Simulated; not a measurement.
**Quasiparticle gap of Sb2Se3 (Antimonselite)**

Aim: the quasiparticle gap of Sb2Se3 (Antimonselite), starting from HSE06.

Method: HSE06, then G0W0 on it, plane waves, PAW.

**What was measured.**

- Gap 1.442 eV: direct gap from B exciton series (n=1 position plus binding energy), E perpendicular to c; exciton absorption; 11 K; bulk crystal (thin cleaved single crystal) (“Excitonic and electronic transitions in Me–Sb2Se3 structures”, 2020, pmc:7372245).

- Gap 1.278 eV: optical absorption edge, E parallel to c; optical absorption; 11 K; bulk crystal (single crystal, 113 um thick) (“Excitonic and electronic transitions in Me–Sb2Se3 structures”, 2020, pmc:7372245).

- Gap 1.191 eV: optical absorption edge, E parallel to c; optical absorption; 300 K; bulk crystal (single crystal, 113 um thick) (“Excitonic and electronic transitions in Me–Sb2Se3 structures”, 2020, pmc:7372245).

- Gap 1.34 eV: direct optical gap from Tauc plot, stoichiometric film; optical transmittance; 300 K; film (“A Novel Thermochemical Metal Halide Treatment for High-Performance Sb2Se3 Photocathodes”, 2020, pmc:7824267).

- Gap 1.22 eV: optical absorption edge, E perpendicular to c; optical absorption; 300 K; bulk crystal (single crystal, 113 um thick) (“Excitonic and electronic transitions in Me–Sb2Se3 structures”, 2020, pmc:7372245).

This is a selection; 1 further report is not listed.

Most raw output is cut from this account.

In doubt: masses and optical values from hybrid runs of this build are listed as unsure (step 3), which bears on the screening that GW takes from such a start.

### Step 1. Set-up

It takes space group Pnma (No. 62, orthorhombic). Conventional cell: a = 11.770 Å, b = 3.962 Å, c = 11.620 Å, α = 90.00°, β = 90.00°, γ = 90.00°. Nearest to Sb lie 6 Se at 2.66 to 3.26 Å. Nearest to Sb lie 5 Se at 2.58 to 2.98 Å. Nearest to Se lie 5 Sb at 2.58 to 3.22 Å. Se has 3 Sb at 2.66 to 3.26 Å nearest. Nearest to Se lie 3 Sb at 2.66 to 2.78 Å. Farther neighbours and most contacts between anions are not listed.

The cell and positions come from the Crystallography Open Database and are kept as given unless a step says otherwise. Spin-orbit coupling is left out unless a step names it. The default PAW set here is soft_2. Its files were made with PBE.

### Step 2. The starting point: HSE06

The screened hybrid is the usual rung above semilocal functionals: a quarter of exact exchange, cut off beyond a few ångström.

This step: DFT, HSE06, plane waves, PAW.

input.yaml reads:

```yaml
crystal:
  lattice:
    - [11.77, 0.0, 0.0]
    - [0.0, 3.962, 0.0]
    - [0.0, 0.0, 11.62]
  atoms:
    - { symbol: Sb, position: [0.0305, 0.25, 0.328] }
    - { symbol: Sb, position: [0.9695, 0.75, 0.672] }
    - { symbol: Sb, position: [0.4695, 0.75, 0.828] }
    - { symbol: Sb, position: [0.5305, 0.25, 0.172] }
    - { symbol: Sb, position: [0.1478, 0.75, 0.0397] }
    - { symbol: Sb, position: [0.8522, 0.25, 0.9603] }
    - { symbol: Sb, position: [0.3522, 0.25, 0.5397] }
    - { symbol: Sb, position: [0.6478, 0.75, 0.4603] }
    - { symbol: Se, position: [0.0534, 0.25, 0.8732] }
    - { symbol: Se, position: [0.9466, 0.75, 0.1268] }
    - { symbol: Se, position: [0.4466, 0.75, 0.3732] }
    - { symbol: Se, position: [0.5534, 0.25, 0.6268] }
    - { symbol: Se, position: [0.1302, 0.75, 0.4434] }
    - { symbol: Se, position: [0.8698, 0.25, 0.5566] }
    - { symbol: Se, position: [0.3698, 0.25, 0.9434] }
    - { symbol: Se, position: [0.6302, 0.75, 0.0566] }
    - { symbol: Se, position: [0.2132, 0.25, 0.1935] }
    - { symbol: Se, position: [0.7868, 0.75, 0.8065] }
    - { symbol: Se, position: [0.2868, 0.75, 0.6935] }
    - { symbol: Se, position: [0.7132, 0.25, 0.3065] }
kpoints:
  mp_grid: { grid: [2, 4, 2] }
  band_path:
    path:
      - [0.0, 0.0, 0.0]
      - [0.5, 0.0, 0.0]
      - [0.5, 0.5, 0.0]
      - [0.0, 0.5, 0.0]
      - [0.0, 0.0, 0.5]
      - [0.5, 0.0, 0.5]
      - [0.5, 0.5, 0.5]
      - [0.0, 0.5, 0.5]
      - [0.0, 0.0, 0.25]
    npoints: 1
hamiltonian:
  xc: hse06
scf:
  occupations: { method: fixed }
  n_extra_bands: 10
output:
  eigenvalues: true
```

Command:

```sh
> dft run input.yaml --threads 32 --pin off --max-ram 82944MiB --backend cuda --events-out ev --progress --plain --runs-dir out --devices 1 --max-vram 78GiB
```

The job ended after 29 s (1 × NVIDIA GB200 (shared by 2 runs) with 32 threads of Arm Neoverse V2, shared host; peak memory 4.3 GiB; 8.5 min of CPU time).

Numbers from this step:

```yaml
gap: 1.492 eV
valence_top_at: Γ
conduction_bottom_at: k = (0.000, 0.000, 0.250)
least_direct_gap: 1.497 eV
exact_exchange_fraction: 0.25
```

The gap is indirect, with the least direct gap 0.005 eV higher.

### Step 3. One-shot GW

Now the one-shot GW correction: screening in the RPA, then the self-energy of the levels asked for.

This step: G0W0 on HSE06, plane waves, PAW.

Changes to input.yaml since step 2:

```diff
@@ -28,14 +28,2 @@
   mp_grid: { grid: [2, 4, 2] }
-  band_path:
-    path:
-      - [0.0, 0.0, 0.0]
-      - [0.5, 0.0, 0.0]
-      - [0.5, 0.5, 0.0]
-      - [0.0, 0.5, 0.0]
-      - [0.0, 0.0, 0.5]
-      - [0.5, 0.0, 0.5]
-      - [0.5, 0.5, 0.5]
-      - [0.0, 0.5, 0.5]
-      - [0.0, 0.0, 0.25]
-    npoints: 1
 hamiltonian:
@@ -44,4 +32,7 @@
   occupations: { method: fixed }
-  n_extra_bands: 10
-output:
-  eigenvalues: true
+gw:
+  n_empty_bands: 659
+  ecut_chi: 66
+  qp_bands: [v2, c2]
+  qp_kpoints: band_edges
+  screening: { model: contour_deformation }
```

It took 2.5 min on 1 × NVIDIA GB200 (shared by 2 runs) with 32 threads; peak memory 6.9 GiB.

This step gave:

| Property | Result |
| --- | --- |
| bands summed | 815 |
| RPA ε∞ on this mesh (eigenvalues) | 8.661, 12.88, 13.25 |
| plane waves in the screening matrix | 665 |
| q-points in the mesh | 16 |
| G0W0 gap on the mesh | 1.489 eV |
| k of the valence top | 0, 0, 0 |
| k of the conduction bottom | 0, 0, -0.5 |
| starting gap on the mesh | 1.506 eV |
| Z at the valence top | 0.7787 |
| Z at the conduction bottom | 0.7921 |
| least direct G0W0 gap on the computed points | 1.533 eV |

The gap on the mesh goes from 1.51 eV to 1.49 eV, a correction of −0.02 eV. Between the two edge states, bare exchange in place of the xc potential would open the gap by 3.89 eV, and correlation takes back 3.91 eV.

Limits: finite bands, cutoff and mesh; no spin-orbit coupling; coarse k mesh. v1 is the top filled band, c1 the lowest empty one. The levels before and after the correction (eV, zero at the valence-band top of each column):

```tsv
	conduction bottom	valence top
HSE06	1.51	0.00
G0W0	1.49	0.00
```

```tsv
	level	occupation	energy (eV)
HSE06	Γ v2	2	-0.150
HSE06	Γ v1	2	0.000
HSE06	Γ c1	0	1.585
HSE06	Γ c2	0	1.787
HSE06	(0 0 -0.5) v2-v1	2	-0.133
HSE06	(0 0 -0.5) c1-c2	0	1.506
G0W0	Γ v2	2	-0.172
G0W0	Γ v1	2	0.000
G0W0	Γ c1	0	1.533
G0W0	Γ c2	0	1.815
G0W0	(0 0 -0.5) v2-v1	2	-0.137
G0W0	(0 0 -0.5) c1-c2	0	1.489
```

Mean over the mesh in bins of 0.25 1/Å. Static inverse dielectric function, diagonal against length of q+G:

```tsv
length of q+G (Å⁻¹)	static inverse dielectric function, diagonal
0.27	0.119
0.51	0.174
0.78	0.256
0.99	0.328
1.25	0.415
1.51	0.498
1.75	0.570
2.01	0.636
2.25	0.690
2.50	0.738
2.75	0.780
3.00	0.816
3.25	0.849
3.51	0.879
3.76	0.906
4.01	0.929
4.14	0.939
```

The parts of the quasiparticle energy at the two band edges (eV; QP = start + Σx + Σc − Vxc):

```tsv
run	edge	start	Σx	Σc	Vxc	Z	QP
G0W0	valence top	8.07	-16.16	0.85	-15.52	0.78	8.28
G0W0	conduction bottom	9.57	-9.57	-3.06	-12.83	0.79	9.77
```

For a hybrid start, Vxc holds its share of exact exchange.

The mesh misses an edge: the HSE06 gap is 1.51 eV on it and 1.49 eV over the chosen points and its own mesh together. Taking the shift of −0.02 eV as rigid gives 1.48 eV for the zone.

### Step 4. What came out

```json
{
 "HSE06 gap": "1.49 eV, indirect (only 5 meV under the direct gap)",
 "G0W0 gap on the mesh": "1.49 eV, from k = Γ to k = (0.000, 0.000, -0.500)",
 "G0W0 gap over the zone (rigid shift)": "1.48 eV",
 "GW settings": "2×4×2 mesh, 659 empty bands, screening to 66 eV",
 "known limits": "not at the basis limit; no spin-orbit coupling; coarse k mesh"
}
```

G0W0 changes the gap by −0.02 eV, from 1.51 eV to 1.49 eV on the mesh: the valence edge shifts by +0.22 eV and the conduction edge by +0.20 eV on the run's own scale. Z is 0.78 and 0.79 at the edges, as usual for well-defined quasiparticles. The GW step took 2.5 min, about 5.1 times the 29 s of the HSE06 step. Bands and cutoff are finite, so the gap is not at the basis limit. The miss can reach some tenths of an eV and take either sign; the mesh is an error of its own. Against experiment, by G0W0@HSE06: the gap of 1.48 eV lies +0.20 eV from the measured 1.278 eV (optical, 11 K, 2020); the gap of 1.48 eV lies +0.28 eV from the measured 1.191 eV (optical, 300 K, 2020); the gap of 1.48 eV lies +0.26 eV from the measured 1.22 eV (optical, 300 K, 2020). An exciton line or allowed optical edge lies below the quasiparticle gap by the binding energy; a forbidden edge can push the onset above it. The calculation has static nuclei and no excitons; a measured gap holds zero-point and thermal motion, which mostly lowers it. The 2×4×2 mesh is coarse for this cell (its supercell is 16 Å along the shortest edge). The RPA ε∞ on it, from the HSE06 start, is 8.66, 12.88 and 13.25; such meshes misread the long-range screening, most where the gap is narrow. The many-body steps are scalar-relativistic: spin-orbit coupling is not in them.

[Paths, hosts, dates, memory and timing lines, banners, echoed tables and standing remarks are left out of the program output.]

[Logs are printed without paths, hosts, clocks, repeated set-up lines and the standing remarks that a program may print on its own settings, such as how far it seeks lower states.]

[Runs of the session that timed out or met a known fault of the program may be left out.]

[Cells called generated may have been cut or substituted from an entry of the Crystallography Open Database or the Materials Project.]

[Hosts, paths, dates, database ids (printed as entryN), source tags and the programs' standing remarks are cut or masked in the printed files.]
